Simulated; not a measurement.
# Al2O3 (R-3c): V_Al-H, q = −2, part 2 of 2

Aim: the structure, spin and electronic states of V_Al-H in Al2O3 (R-3c) with charge −2. The model is a cell of 80 host atoms with 1 Al taken out and 1 H put in.

Plane-wave PAW DFT, PBEsol; relaxation and single points of a defect supercell at fixed charge in a uniform background.

So far. Step 2 (Geometry, PBEsol): Neighbours of the added atoms: H80: O48 1.00, O25 2.15, O19 2.22 Å.

### 3. Single point

Level of this step: plane-wave PAW DFT, PBEsol; single point of a charged defect supercell on the structure relaxed with PBEsol.

Defect states can disperse in a cell of this size, so the energy is taken again at a 2×2×2 shifted mesh, on the relaxed structure. This run also reports how far each state near the gap is spread, and the spin density at the nuclei.

The sampling is now a 2×2×2 shifted mesh.

qm2_M2.point/input.yaml reads:

```yaml
crystal:
  checkpoint: "../qm2_M2.relax.run"
  host: checkpoint
total_charge: -2
basis:
  ecutwfc: 420
  xc_grid: 2
hamiltonian:
  xc: pbesol
kpoints:
  mp_grid: { grid: [2, 2, 2], shift: [0.5, 0.5, 0.5] }
magnetization:
  spin_polarized: true
  initial_magnetization: 2
  spin_locking: { lock_magnetization: hard }
scf:
  occupations: { method: fermi_dirac, width: 0.01 }
  max_iter: 80
output:
  forces: true
  eigenvalues: true
  charged_corrections:
    epsilon: [3.3, 3.3, 3.26]
    static_epsilon: [9.72, 9.72, 11.81]
    defect_position: [0.426048, 0.426048, 0.426048]
  eigenstates: { localisation: true }
  populations: true
  efg: {}
checkpoint:
  read: "../qm2_M2.relax.run"
  write: "../qm2_M2.point.run"
  compress: false
  write_wavefunctions: false
  write_every: 100000
```

Command:

```console
dft run input.yaml --threads 8 --pin off --max-ram 22609MiB --backend cpu --events-out ev --progress --plain --runs-dir out
```

Numbers of over 12 decimals in the logs are rounded to 6 here.

The log of the run:

```text
[...]
crystal.checkpoint: the structure is that of <dir>, a `relax` run, at its step 7: its result, under pbesol at a charge of -2 e; 80 atoms read, 0 with a starting moment; crystal.structure_sha256 for this input is
[...]
Crystal: 80 atoms, lattice volume = 684.980 Å³
Basis set: ecut = 420 eV, 13367 PW (Γ), exchange–correlation on 144×144×144 points (8 copies of the dense FFT grid, shifted against one another)
Bands: 273, of which v1, the nominal top of the filled ones, is band 192 counted from 1 (191 counted from 0)
Symmetry: 1 space group operations
[...]
k-points: 4 of 8 (time reversal used)
[...]
Stability of the state it starts from, as read at its close in the collinear treatment: not read negative (Ritz values of 1 − χ₀K, real part plus size of imaginary part, from 1.0 to 1.2, by its mixing steps under no symmetry); [...]
Starting moments: Σ|m| = 2 μB on 80 of 80 sites; this step starts from the density that it was given
[...]
iter 1 solved again at ethr=1.48e-5 eV; its pass at ethr=3.10e-3 eV (dr2=5.68e-2 eV) is discarded
[...]
SCF iter  14: F=-43290.617265 eV  HF=-43290.617265 eV  |F-HF|=1.59e-9  |Δ(HF+E_count)|=   2.67e-9  Δρ=4.83e-7 (↑1.77e-7 ↓4.83e-7)  dr2=2.40e-9  dr2_m=3.75e-10  M=2.000 μB ∫|m|=2.013 μB  ethr=1.31e-11  ⟨swp⟩=1.6  Hψ=4108  notcnv=0
SCF 1 converged in 14 iterations: F = -43290.617265 eV  dr2 = 2.40e-9
[...]
SCF converged after 14 iterations
[...]
Magnetization: 2.0000 μB (193.0000 up, 191.0000 down)
Absolute magnetization: 2.0131 μB (∫|ρ↑−ρ↓|, with the PAW one-centre terms)
[...]
Per-site moments (μB) at R_I (Å): [(0.00148671, 0.769475), (0.00380287, 0.765373), (0.00403213, 0.764406), [... 77 left out ...]
Free energy (F): -43290.617265 eV
[...]
Internal energy: -43290.612909 eV  (E = F + TS)
E sigma→0 (E₀):  -43290.615087 eV
Entropy (-TS):   -0.004356 eV (-0.054 meV/atom)
Fermi energy:    11.119025 (↑ 14.763179, ↓ 7.704287) eV
[...]
--- Forces (eV/Å), atoms counted from 1 ---
  atom   1  Al     0.00046958    -0.00149772    -0.02246078
  atom   2  Al    -0.01294978    -0.00400822     0.01804559
  [... 14 atoms left out ...]
  atom  17  O      0.01385376     0.00801258    -0.00717350
  [... 1 atom left out ...]
  atom  19  O     -0.00704419     0.01002212    -0.02194956
  [... 4 atoms left out ...]
  atom  24  O      0.01793390    -0.00236119     0.00677552
  atom  25  O      0.00725258    -0.01370799    -0.01298139
  [... 6 atoms left out ...]
  atom  32  Al     0.00684241    -0.01044628     0.03915739
  [... 13 atoms left out ...]
  atom  46  O     -0.00704013    -0.01018842    -0.00040088
  [... 1 atom left out ...]
  atom  48  O      0.02777633    -0.01392510    -0.00764361
  [... 13 atoms left out ...]
  atom  62  Al    -0.02357537    -0.00311272     0.09286625
  [... 17 atoms left out ...]
  atom  80  H     -0.03713848     0.01132366    -0.00057567
  max |Σ_I F_I| component: 8.56e-6 eV/Å
--- PAW observables at the nuclei: V_zz in 10²¹ V/m², potentials from the cell's mean, atoms counted from 1 ---
  atom   1  Al V_zz =    +0.356814   η = 0.4452   by run symmetry: allowed
            electrostatic potential = -1231.634084 V   contact ρ = 10037.019835 e/Å³   contact ρ_s (e/Å³): all electrons +0.211133, valence +0.214453
  [... 30 lines on atoms farther from the defect left out ...]
  atom  17  O  V_zz =    -2.853056   η = 0.8678   by run symmetry: allowed
[...]
atom  19  O  V_zz =    -2.970189   η = 0.4619   by run symmetry: allowed
[...]
atom  24  O  V_zz =    +2.357352   η = 0.9094   by run symmetry: allowed
[...]
atom  25  O  V_zz =    -3.000131   η = 0.3084   by run symmetry: allowed
[...]
atom  32  Al V_zz =    -0.858289   η = 0.8541   by run symmetry: allowed
[...]
atom  46  O  V_zz =    -2.669979   η = 0.8701   by run symmetry: allowed
[...]
atom  48  O  V_zz =    +9.514862   η = 0.4963   by run symmetry: allowed
[...]
atom  62  Al V_zz =    +0.925084   η = 0.8697   by run symmetry: allowed
[...]
atom  80  H  V_zz =    +3.187904   η = 0.0390   by run symmetry: allowed
[...]
F Makov-Payne    = n/a  (the rows are of the electrons' constant alone; dft place-levels tells what screens the charge)
[...]
--- Band table (eV; the first three rows and the last of 8) ---
[...]
[... further k-points left out ...]
--- Löwdin populations: 80 sites ---
  site symbol       q [e]    m [muB]
     0     Al      1.7658     0.0078
     1     Al      1.7641     0.0173
  [... 14 atoms left out ...]
    16      O      6.7793     0.1223
  [... 1 atom left out ...]
    18      O      6.7450     0.2068
  [... 4 atoms left out ...]
    23      O      6.7727     0.1309
    24      O      6.7525     0.1899
  [... 6 atoms left out ...]
    31     Al      1.7560     0.0104
  [... 13 atoms left out ...]
    45      O      6.7848     0.1163
  [... 1 atom left out ...]
    47      O      6.6688     0.0108
  [... 13 atoms left out ...]
    61     Al      1.7591     0.0112
  [... 17 atoms left out ...]
    79      H      0.6009     0.0091
  spilling = 0.008207 (of n_electrons = 384.000000)
```

Wall time 1.7 min (8 threads of Arm Neoverse V2, shared host); peak memory 6.5 GiB; 12 min of CPU time.

In the SCF lines HF is the Harris–Foulkes energy and dr2 the Hartree energy of the density residual, in eV; the loop may stop once dr2 is under the threshold and the program's other checks hold. Hψ counts applications of the Hamiltonian.

Under PBEsol at a 2×2×2 shifted mesh the largest force component on this structure is 0.09 eV/Å.

From eigenstates.tsv, first k-point; energies on the run's zero. The participation number counts the atoms that a state is spread over, of 80; bands count from 0.

| spin | band | energy (eV) | occupation | participation | largest share on | share |
| --- | --- | --- | --- | --- | --- | --- |
| down | 185 | 7.158 | 1.00 | 41.6 | O9 | 0.05 |
| down | 186 | 7.194 | 1.00 | 34.8 | O8 | 0.07 |
| down | 187 | 7.315 | 1.00 | 16.2 | O25 | 0.18 |
| down | 188 | 7.565 | 1.00 | 9.1 | O17 | 0.23 |
| down | 189 | 7.609 | 1.00 | 9.0 | O46 | 0.22 |
| down | 190 | 7.667 | 0.98 | 4.6 | O24 | 0.44 |
| down | 191 | 7.782 | 0.00 | 8.9 | O19 | 0.21 |
| down | 192 | 13.681 | 0.00 | 79.0 | O57 | 0.02 |
| down | 193 | 15.150 | 0.00 | 78.1 | H80 | 0.02 |
| down | 194 | 16.147 | 0.00 | 48.6 | H80 | 0.08 |
| down | 195 | 16.261 | 0.00 | 47.3 | H80 | 0.09 |
| up | 187 | 7.194 | 1.00 | 37.2 | O25 | 0.06 |
| up | 188 | 7.364 | 1.00 | 16.9 | O25 | 0.14 |
| up | 189 | 7.373 | 1.00 | 15.3 | O24 | 0.14 |
| up | 190 | 7.431 | 1.00 | 9.6 | O46 | 0.23 |
| up | 191 | 7.496 | 1.00 | 10.4 | O24 | 0.24 |
| up | 192 | 13.623 | 1.00 | 79.0 | O57 | 0.02 |
| up | 193 | 15.090 | 0.00 | 78.0 | H80 | 0.02 |
| up | 194 | 16.084 | 0.00 | 40.9 | H80 | 0.10 |
| up | 195 | 16.200 | 0.00 | 48.9 | H80 | 0.08 |
| up | 196 | 16.348 | 0.00 | 70.1 | O44 | 0.03 |
| up | 197 | 16.367 | 0.00 | 69.2 | Al52 | 0.03 |

Löwdin populations of the atoms near the centre, and their excess over far atoms of the same element, which can also hold differences between inequivalent host sites (the log counts sites from 0):

| atom | distance from the centre (Å) | electrons | excess |
| --- | --- | --- | --- |
| H80 | 1.03 | 0.601 | - |
| O48 | 1.88 | 6.669 | -0.119 |
| O19 | 1.97 | 6.745 | -0.043 |
| O25 | 1.97 | 6.753 | -0.035 |
| O17 | 2.11 | 6.779 | -0.009 |
| O46 | 2.11 | 6.785 | -0.003 |
| O24 | 2.11 | 6.773 | -0.015 |
| Al1 | 2.50 | 1.766 | 0.001 |

The largest moments in the atoms' spheres: O19 0.16, O25 0.15, O24 0.10, O17 0.10, O46 0.09, O78 0.05 μB.

Contact couplings A = (2/3) μ0 ge μB gN μN ρs / (2S h), for each element's most abundant magnetic isotope:

| atom | isotope | distance from the centre (Å) | contact spin density (e/Å³) | A (MHz) |
| --- | --- | --- | --- | --- |
| Al53 | 27Al | 3.53 | 0.599 | 51.7 |
| Al71 | 27Al | 7.01 | 0.549 | 47.4 |
| Al60 | 27Al | 5.45 | 0.534 | 46.2 |
| Al73 | 27Al | 5.90 | 0.527 | 45.5 |
| Al72 | 27Al | 3.85 | 0.519 | 44.8 |
| Al12 | 27Al | 5.56 | 0.514 | 44.4 |
| Al41 | 27Al | 5.11 | 0.513 | 44.3 |
| Al50 | 27Al | 5.46 | 0.510 | 44.0 |
| Al40 | 27Al | 3.28 | 0.509 | 44.0 |
| Al31 | 27Al | 4.77 | 0.506 | 43.7 |

From the caveats of place-levels on the PBEsol run of this state at a 2×2×2 shifted mesh, each cut to its opening words:

- charge −2 (2 μB): it parts from the run at its places by a charge that spreads by about 3.1 Å along one vector (1.4 Å or more is wide), by its potential at epsilon [3.3, 3.3, [...]
- charge −2 (2 μB): its displacements don't fall off away from the defect: farther atoms stand 0.013 Å off the host's places
- charge −2 (2 μB): its moments are held at its close (magnetization.spin_locking), by a field of 3.407 eV a Bohr magneton, and its energy and levels are of the state that this [...]

### 4. Summary of results

| Property | Result |
| --- | --- |
| charge | −2 |
| total moment | 2.00 μB, locked in the input |
| energy over the lowest state of this charge, uncorrected | 6.50 eV |
| energy gained in the first finished relaxation of this state as set up | 3.05 eV, from the start as set up |
| largest displacement from the places given at the start | 0.39 Å |
| atoms nearest to the centre | H 1.03, O 1.88, O 1.97, O 1.97, O 2.11, O 2.11, O 2.11 Å |
| states at the filling edge | filled in part |
| largest moment in an atom's sphere | 0.16 μB on O19; 1 other comes within a tenth of that |

In words: At charge −2 the cell relaxes by 3.05 eV from its start (a figure that depends in part on that start) in its first finished relaxation; after the last one (PBEsol) atoms stand up to 0.39 Å from the places given at the start. place-levels (PBEsol) holds charge −2 at 0 μB (lowest) and 2 μB (6.37 eV over the lowest), and puts (−1/−2) at 1.16 eV above the valence top, with a gap of 6.03 eV. Another run of this charge, with another spin or start, lies 6.50 eV lower under PBEsol at a 2×2×2 shifted mesh, so this is not the ground state. The energy fell by 3.054 eV from the randomly displaced start; against the sites as typed, H80 ends farthest off, by 0.39 Å, once the mean shift is taken out. Under PBEsol at a 2×2×2 shifted mesh, some levels at the filling edge are filled in part, under a smearing of 0.01 eV. Under PBEsol the spin or a carrier reads as spread out; as far as it is, those hyperfine couplings shrink as the cell grows and aren't those of a centre alone. What this leaves open: PBEsol makes the gap too small and tends to spread out bound carriers.

[Logs are printed without paths, hosts, clocks, repeated set-up lines and the standing remarks that a program may print on its own settings, such as how far it seeks lower states.]

[Hosts, paths, dates, database ids (printed as entryN), source tags and the programs' standing remarks are cut or masked in the printed files.]

[A defect's name tells the site on which it was built; relaxed atoms can leave that site.]

[For some hosts the program warned that the k-mesh of the response run may be too coarse for force constants and the static dielectric constant; such warnings are not shown here.]
